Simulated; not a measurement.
## The valence band of IrO2 as photoemission sees it

Aim: the valence spectrum of IrO2 from He I to hard X-rays, and which orbitals make each feature.

What experiments report for this system:
- Band energy, d-band center of the valence band photoemission spectrum relative to the Fermi level: -2.78 eV (valence band photoemission, background-corrected; rutile Ir oxide reference; Centroid computed from the measured valence band spectrum; occupied states only, includes O 2p contribution, depends on background and integration range). “Sub-10-nm-sized Au@AuxIr1−x metal-core/alloy-shell nanoparticles as highly durable catalysts for acidic water splitting”, 2024, pmc:10914371.
- Spin–orbit splitting, Ir 4f core level splitting (4f5/2 - 4f7/2), approximate: 3 eV (XPS, monochromatic Al K-alpha; sintered polycrystalline pellet, fractured in vacuum; core-level 4f splitting from peak positions, not a valence band splitting). “Anomalies in the electronic structure of a 5d transition metal oxide, IrO2”, 2021, arxiv:2109.12330.

Program: an electronic-structure code. Level of theory: DFT, PBE, plane-wave PAW, default files, scalar-relativistic, in the first sound run; inputs show where later runs differ. Results are calculated unless marked as measured.

This is a report of a sequence of runs, with most program output left out.

### 1. Set-up

It takes space group P4_2/mnm (No. 136, tetragonal). Conventional cell: a = 4.505 Å, b = 4.505 Å, c = 3.159 Å, α = 90.00°, β = 90.00°, γ = 90.00°. Nearest to Ir lie 6 O at 1.96 to 2.00 Å. Nearest to O lie 3 Ir at 1.96 to 2.00 Å. Farther neighbours and most contacts between anions are not listed.

### 2. The base run

First the ground state, then the DOS by atom and shell, which the cross sections turn into spectra. The DOS is taken on a denser mesh than the density.

input.yaml

```yaml
crystal:
  lattice:
    - [4.5051, 0.0, 0.0]
    - [0.0, 4.5051, 0.0]
    - [0.0, 0.0, 3.1586]
  atoms:
    - { symbol: Ir, position: [0.5, 0.5, 0.5], spin: 0.6 }
    - { symbol: Ir, position: [0.0, 0.0, 0.0], spin: -0.6 }
    - { symbol: O, position: [0.8077, 0.1923, 0.5] }
    - { symbol: O, position: [0.6923, 0.6923, 0.0] }
    - { symbol: O, position: [0.1923, 0.8077, 0.5] }
    - { symbol: O, position: [0.3077, 0.3077, 0.0] }
magnetization:
  spin_polarized: true
kpoints:
  mp_grid: { grid: [6, 6, 8] }
  band_path:
    path:
      - [[0.0, 0.0, 0.0], [0.0, 0.5, 0.0], [0.5, 0.5, 0.0], [0.0, 0.0, 0.0], [0.0, 0.0, 0.5], [0.0, 0.5, 0.5], [0.5, 0.5, 0.5], [0.0, 0.0, 0.5]]
      - [[0.0, 0.5, 0.0], [0.0, 0.5, 0.5]]
      - [[0.5, 0.5, 0.0], [0.5, 0.5, 0.5]]
    npoints: 10
scf:
  occupations: { method: fermi_dirac, width: 0.02 }
  n_extra_bands: 16
hamiltonian:
  xc: pbe
  pseudopotentials: { kind: paw }
output:
  forces: true
  stress: true
  dos:
    projected: true
    de: 0.05
    e_range: [-30, 12]
    nscf_kmesh: { grid: [10, 10, 14] }
  fatbands: true
```

Started as:

```console
dft run input.yaml --threads 2 --pin off --max-ram 4096MiB --backend cpu --events-out ev --progress --plain --runs-dir out
```

The job ended after 69 s (2 threads of Arm Neoverse V2, shared host; peak memory 0.78 GiB).

Numbers from this step:

```yaml
free_energy: -26135.2393 eV
energy_at_zero_smearing: -26135.2371 eV
smearing_term_ts: 0.004353 eV
fermi_energy: 14.42 eV
symmetry_operations: 8
pressure: 4.971 GPa
zero_of_energy: Fermi level
share_of_occupied_states_in_no_projected_shell: 0.0051 of the occupied states in the window
dos_at_the_fermi_level: 3.032 states/eV/cell
```

The electronic bands at the labelled points (eV, zero at the Fermi level; # counts the bands kept):

| point | up #15 | up #16 | up #17 | up #18 | down #15 | down #16 | down #17 | down #18 |
| --- | --- | --- | --- | --- | --- | --- | --- | --- |
| Γ | -2.36 | -2.34 | -2.23 | 0.80 | -2.36 | -2.34 | -2.23 | 0.80 |
| halfway | -1.74 | -1.65 | -1.48 | 0.75 | -1.74 | -1.65 | -1.48 | 0.75 |
| X | -1.28 | -1.28 | -0.30 | -0.30 | -1.28 | -1.28 | -0.30 | -0.30 |
| halfway | -1.78 | -1.78 | -0.02 | -0.02 | -1.78 | -1.78 | -0.02 | -0.02 |
| M | -2.37 | -2.37 | 0.20 | 0.20 | -2.37 | -2.37 | 0.20 | 0.20 |
| halfway | -1.63 | -1.26 | -0.84 | 0.58 | -1.63 | -1.26 | -0.84 | 0.58 |
| Γ | -2.36 | -2.34 | -2.23 | 0.80 | -2.36 | -2.34 | -2.23 | 0.80 |
| halfway | -1.63 | -0.71 | -0.71 | 0.64 | -1.63 | -0.71 | -0.71 | 0.64 |
| Z | -0.70 | -0.70 | 0.23 | 0.23 | -0.70 | -0.70 | 0.23 | 0.23 |
| halfway | -1.47 | -1.47 | 0.42 | 0.42 | -1.47 | -1.47 | 0.42 | 0.42 |
| R | -1.76 | -1.76 | 0.52 | 0.52 | -1.76 | -1.76 | 0.52 | 0.52 |
| halfway | -1.76 | -1.76 | 0.16 | 0.16 | -1.76 | -1.76 | 0.16 | 0.16 |
| A | -1.23 | -1.23 | -0.50 | -0.50 | -1.23 | -1.23 | -0.50 | -0.50 |
| halfway | -1.77 | -0.97 | -0.40 | 0.68 | -1.77 | -0.97 | -0.40 | 0.68 |
| Z | -0.70 | -0.70 | 0.23 | 0.23 | -0.70 | -0.70 | 0.23 | 0.23 |
| jump to X | -1.28 | -1.28 | -0.30 | -0.30 | -1.28 | -1.28 | -0.30 | -0.30 |
| halfway | -1.04 | -1.04 | -0.07 | -0.07 | -1.04 | -1.04 | -0.07 | -0.07 |
| R | -1.76 | -1.76 | 0.52 | 0.52 | -1.76 | -1.76 | 0.52 | 0.52 |
| jump to M | -2.37 | -2.37 | 0.20 | 0.20 | -2.37 | -2.37 | 0.20 | 0.20 |
| halfway | -1.21 | -1.21 | -0.45 | -0.45 | -1.21 | -1.21 | -0.45 | -0.45 |
| A | -1.23 | -1.23 | -0.50 | -0.50 | -1.23 | -1.23 | -0.50 | -0.50 |

Of the projections kept (Ir s, Ir d, O s, O p, not projected), the largest for each band there; the rest of the weight can lie on other orbitals:

| point | up #15 | up #16 | up #17 | up #18 | down #15 | down #16 | down #17 | down #18 |
| --- | --- | --- | --- | --- | --- | --- | --- | --- |
| Γ | Ir d 0.89 | O p 0.89 | Ir d 0.78 | Ir d 0.75 | Ir d 0.89 | O p 0.89 | Ir d 0.78 | Ir d 0.75 |
| X | Ir d 0.72 | Ir d 0.72 | Ir d 0.61 | Ir d 0.61 | Ir d 0.72 | Ir d 0.72 | Ir d 0.61 | Ir d 0.61 |
| M | Ir d 1.00 | Ir d 1.00 | Ir d 0.52 | Ir d 0.52 | Ir d 1.00 | Ir d 1.00 | Ir d 0.52 | Ir d 0.52 |
| Γ | Ir d 0.89 | O p 0.89 | Ir d 0.78 | Ir d 0.75 | Ir d 0.89 | O p 0.89 | Ir d 0.78 | Ir d 0.75 |
| Z | Ir d 0.59 | Ir d 0.59 | Ir d 0.52 | Ir d 0.52 | Ir d 0.59 | Ir d 0.59 | Ir d 0.52 | Ir d 0.52 |
| R | Ir d 0.98 | Ir d 0.98 | Ir d 0.53 | Ir d 0.53 | Ir d 0.98 | Ir d 0.98 | Ir d 0.53 | Ir d 0.53 |

The DOS has structure finer than the step of the table below, so its rows give means over 2 eV, whole bins alone (the curve runs from -22.7 to 12.0 eV). Peaks (eV: height): total -19.9: 6.85, -19.4: 14.5, -7.9: 15.9, -1.7: 11.2; O 2p -8.5: 3.54, -7.9: 9.48, -5.4: 4.45, -1.7: 1.64; Ir 5d -7.9: 6.14, -1.7: 9.24, 0.4: 1.85, 3.5: 1.75; Ir 6s 8.6: 0.622, 9.9: 0.600, 10.7: 0.775, 11.2: 0.563; Ir 6p* 9.5: 1.72, 10.8: 1.67, 11.1: 1.62, 11.7: 1.26.

* holds the states left over by the projection beside any projected weight of its own. Table of DOS by E, zero at the Fermi level; means over each step; values in states/eV/cell:

| E (eV) | total | O 2p | Ir 5d | Ir 6s | Ir 6p* | O 2s |
| --- | --- | --- | --- | --- | --- | --- |
| -20 | 3.94 | 0.0208 | 0.318 | 0.231 | 0.0220 | 3.33 |
| -18 | 0.0245 | 9.5e-5 | 3.7e-4 | 3.5e-5 | 2.1e-4 | 0.0237 |
| -16 | 0 | 0 | 0 | 0 | 0 | 0 |
| -14 | 0 | 0 | 0 | 0 | 0 | 0 |
| -12 | 0 | 0 | 0 | 0 | 0 | 0 |
| -10 | 0.485 | 0.292 | 0.158 | 0.0283 | 0.00186 | 0.00508 |
| -8 | 4.08 | 2.53 | 1.36 | 0.127 | 0.0276 | 0.0328 |
| -6 | 3.97 | 2.84 | 0.951 | 0.0631 | 0.0507 | 0.0658 |
| -4 | 3.30 | 2.59 | 0.645 | 0.0144 | 0.0361 | 0.0177 |
| -2 | 4.02 | 0.947 | 2.98 | 0.0476 | 0.0297 | 0.0194 |
| 0 | 2.13 | 0.881 | 1.21 | 0.00984 | 0.0259 | 0.00711 |
| 2 | 1.77 | 0.409 | 1.08 | 0.0278 | 0.0378 | 0.210 |
| 4 | 2.22 | 0.906 | 1.14 | 0.0470 | 0.0476 | 0.0783 |
| 6 | 0.300 | 0.0633 | 0.0424 | 0.139 | 0.0116 | 0.0432 |
| 8 | 1.01 | 0.121 | 0.0285 | 0.444 | 0.364 | 0.0565 |
| 10 | 2.21 | 0.157 | 0.0222 | 0.563 | 1.44 | 0.0342 |

This run's widths, added to any smearing of the DOS itself: Gaussian 0.1 eV, Lorentzian 0.2 eV plus 0.08 an eV of depth. The intensity by binding energy, zero at the Fermi level; values in % of the maximum within 13 eV:

| binding energy (eV) | 21.2 eV | 40.8 eV | 1486.7 eV | 2984.3 eV | 5414.7 eV |
| --- | --- | --- | --- | --- | --- |
| 0 | 25.6 | 24.0 | 19.0 | 18.8 | 18.8 |
| 2 | 73.5 | 73.4 | 72.1 | 72.1 | 72.1 |
| 4 | 49.8 | 41.8 | 15.5 | 14.8 | 14.6 |
| 6 | - | 45.7 | 19.9 | 19.1 | 19.0 |
| 8 | - | 57.8 | 32.0 | 31.3 | 31.4 |
| 10 | - | 8.33 | 4.70 | 4.53 | 4.56 |
| 12 | - | 1.87 | 1.31 | 1.17 | 1.15 |
| 14 | - | 1.11 | 1.18 | 0.942 | 0.897 |
| 16 | - | 1.20 | 2.01 | 1.48 | 1.37 |
| 18 | - | 3.36 | 7.50 | 5.29 | 4.81 |
| 20 | - | 10.6 | 24.9 | 17.7 | 16.3 |
| 22 | - | 2.09 | 4.78 | 3.43 | 3.22 |

Maxima picked by a test of local sharpness, so broad peaks and shoulders can be missing; peaks within 0.45 eV of a curve's cut are left out. Valence peaks, by row:

| photon energy (eV) | binding energy (eV) | height (% of the maximum within 13 eV) | main shell | its share (%) |
| --- | --- | --- | --- | --- |
| 21.2 | 5.05 | 63.54 | O 2p | 74.87 |
| 21.2 | 1.7 | 100 | Ir 5d | 79.3 |
| 21.2 | 0.3 | 42.26 | Ir 5d | 58.38 |
| 40.8 | 19.65 | 11.58 | O 2s | 66.27 |
| 40.8 | 7.95 | 58.56 | O 2p | 55.21 |
| 40.8 | 5.3 | 56.77 | O 2p | 67.14 |
| 40.8 | 1.7 | 100 | Ir 5d | 84.4 |
| 40.8 | 0.3 | 39.46 | Ir 5d | 66.76 |
| 1487 | 19.65 | 27.11 | O 2s | 82.95 |
| 1487 | 7.95 | 32.46 | Ir 5d | 93.77 |
| 1487 | 5.15 | 23.77 | Ir 5d | 91.02 |
| 1487 | 1.7 | 100 | Ir 5d | 98.62 |
| 1487 | 0.3 | 31.49 | Ir 5d | 97.75 |
| 2984 | 19.65 | 19.16 | O 2s | 75.06 |
| 2984 | 7.95 | 31.75 | Ir 5d | 96.29 |
| 2984 | 5.15 | 22.77 | Ir 5d | 95.46 |
| 2984 | 1.7 | 100 | Ir 5d | 99.06 |
| 2984 | 0.3 | 31.27 | Ir 5d | 98.85 |
| 5415 | 19.65 | 17.49 | O 2s | 70.63 |
| 5415 | 7.95 | 31.82 | Ir 5d | 95.9 |
| 5415 | 5.15 | 22.61 | Ir 5d | 95.93 |
| 5415 | 1.7 | 100 | Ir 5d | 98.87 |
| 5415 | 0.3 | 31.2 | Ir 5d | 98.89 |

The intensity has structure finer than the step of the table below, so its rows give means over 2 eV, whole bins alone (the curve runs from -22.7 to 1.38 eV). Peaks (eV: height): Ir L-beta5 -1.9: 100.0; O K -7.9: 84.9, -5.3: 100.0, -1.4: 41.0; O K, E along x -8.0: 67.5, -5.1: 93.7, -1.6: 46.1, -0.3: 48.3; O K, E along y -8.0: 67.5, -5.1: 93.7, -1.6: 46.1, -0.3: 48.3; O K, E along z -7.9: 120, -5.3: 113, -1.3: 33.1.

Shapes are the site's partial DOS without matrix elements, which overweights lines from ligand s bands. Intensity against emission energy less the core level's binding energy, zero at the Fermi level; means over each step; values in % of the unpolarised maximum:

| emission energy less the core level's binding energy (eV) | Ir L-beta5 | O K | O K, E along x | O K, E along y | O K, E along z |
| --- | --- | --- | --- | --- | --- |
| -20 | 10.4 | 0.637 | 0.689 | 0.689 | 0.533 |
| -18 | 11.0 | 0.559 | 0.575 | 0.575 | 0.527 |
| -16 | 11.8 | 0.690 | 0.680 | 0.680 | 0.711 |
| -14 | 15.3 | 1.15 | 1.13 | 1.13 | 1.18 |
| -12 | 23.8 | 2.57 | 2.61 | 2.61 | 2.48 |
| -10 | 40.8 | 15.4 | 17.9 | 17.9 | 10.5 |
| -8 | 61.3 | 66.3 | 57.1 | 57.1 | 84.9 |
| -6 | 73.7 | 81.4 | 74.9 | 74.9 | 94.3 |
| -4 | 85.3 | 76.1 | 82.9 | 82.9 | 62.5 |
| -2 | 97.7 | 33.4 | 39.0 | 39.0 | 22.2 |
| 0 | 75.1 | 17.0 | 22.6 | 22.6 | 5.22 |

Sums over each group's atoms; left-over states aren't shared out by site. Site centres, by row:

| group | element | shell | occupied states | centre of occupied part (eV) | centre up to the window's top (eV) |
| --- | --- | --- | --- | --- | --- |
| Ir1 | Ir | 6s | 1.062 | -12.81 | 2.831 |
| Ir1 | Ir | 5d | 14.16 | -4.587 | -2.506 |
| O3 | O | 2s | 7.059 | -19.14 | -16.58 |
| O3 | O | 2p | 19.38 | -5.423 | -3.762 |

Table of broadened DOS, unweighted empty DOS by E, zero at the Fermi level; read off at these points:

E (eV), broadened DOS, unweighted empty DOS (states/eV/cell) and a bar:
```
    -0.93       0.00 
    -0.62       0.01 
    -0.23       0.46 ####
    -0.03       1.40 ##############
     0.07       1.95 ###################
     0.28       2.56 #########################
     0.38       2.47 ########################
     0.68       1.26 ############
     1.07       0.74 #######
     1.38       1.31 #############
     1.68       1.66 ################
     2.08       2.15 #####################
     2.38       2.15 #####################
     2.67       2.04 ####################
     3.08       2.17 #####################
     3.38       2.80 ###########################
     3.67       3.06 ##############################
     3.98       2.71 ###########################
     4.38       2.11 #####################
     4.67       1.22 ############
     4.97       0.52 #####
     5.38       0.28 ###
     5.67       0.30 ###
     5.97       0.26 ###
     6.38       0.30 ###
     6.67       0.36 ####
     6.97       0.43 ####
     7.28       0.52 #####
     7.67       0.68 #######
     7.97       0.85 ########
     8.28       1.15 ###########
     8.68       1.66 ################
     8.97       1.90 ###################
     9.28       2.21 ######################
     9.68       2.19 #####################
     9.97       2.09 ####################
    10.28       2.12 #####################
    10.57       2.35 #######################
    10.68       2.38 #######################
    10.97       2.20 ######################
    11.28       1.84 ##################
```

The spectra weight each projected shell by its atomic cross section (Dirac–Hartree–Slater) and angular factor, for linear light with the analyser at 30° from the polarisation. Broadening, on top of any smearing of the DOS itself: a Gaussian of 0.1 eV and a Lorentzian of 0.2 eV plus 0.08 times the binding energy (full widths), Fermi edge at 77 K. Curves are cut 10 eV under the photon energy, above any shell that the free atom's threshold puts out of reach, or at the lower edge of the window: 6 eV at 21.2 eV, 22.8 eV at 40.8 eV, 22.8 eV at 1486.7 eV, 22.8 eV at 2984.3 eV and 22.8 eV at 5414.7 eV. A star in tables and legends marks shells that hold the states left over by the projection (0.5 % of the filled ones), a stand-in for orbitals that the files don't project on. Dipole terms alone, which is rough above 3 keV; no background, satellites or final-state effects.

How the area divides among the shells (%):

| shell | 21.2 eV | 40.8 eV | 1486.7 eV | 2984.3 eV | 5414.7 eV |
| --- | --- | --- | --- | --- | --- |
| Ir 6s | 0.0 | 0.0 | 0.9 | 1.4 | 2.4 |
| Ir 5d | 45.7 | 48.7 | 76.6 | 83.7 | 84.8 |
| O 2s | 0.0 | 5.1 | 20.2 | 14.0 | 12.2 |
| O 2p | 54.2 | 46.2 | 2.2 | 0.7 | 0.3 |

Cross sections used, in Mb an electron:

| shell | 21.2 eV | 40.8 eV | 1486.7 eV | 2984.3 eV | 5414.7 eV |
| --- | --- | --- | --- | --- | --- |
| Ir 6s | 0.068 | 0.014 | 2.9e-4 | 9.2e-5 | 3.2e-5 |
| Ir 5d | 4.0 | 3.0 | 0.0021 | 4.9e-4 | 1.0e-4 |
| O 2s | - | 0.40 | 9.4e-4 | 1.4e-4 | 2.4e-5 |
| O 2p | 2.7 | 1.6 | 6.3e-5 | 4.7e-6 | 4.6e-7 |

At this lattice the functional leaves a pressure of 5.0 GPa, which widens the bands against the functional's own equilibrium. The starting moments died away, so the state found is non-magnetic. At the Fermi level the DOS is 3.03 states/eV a cell, and on the broadened curves Ir 5d holds 56 % of the total there.

[end of part 1 of 3]

[Logs are printed without paths, hosts, clocks, repeated set-up lines and the standing remarks that a program may print on its own settings, such as how far it seeks lower states.]

[Hosts, paths, dates, database ids (printed as entryN), source tags and the programs' standing remarks are cut or masked in the printed files.]

[Maps of the electrostatic potential energy from the program leave out the sawtooth potential of an applied field or a dipole correction, so their vacuum need not be flat; work functions include it.]

[Peak lists hold at most the 14 tallest peaks of each spectrum; further lines can be left out.]
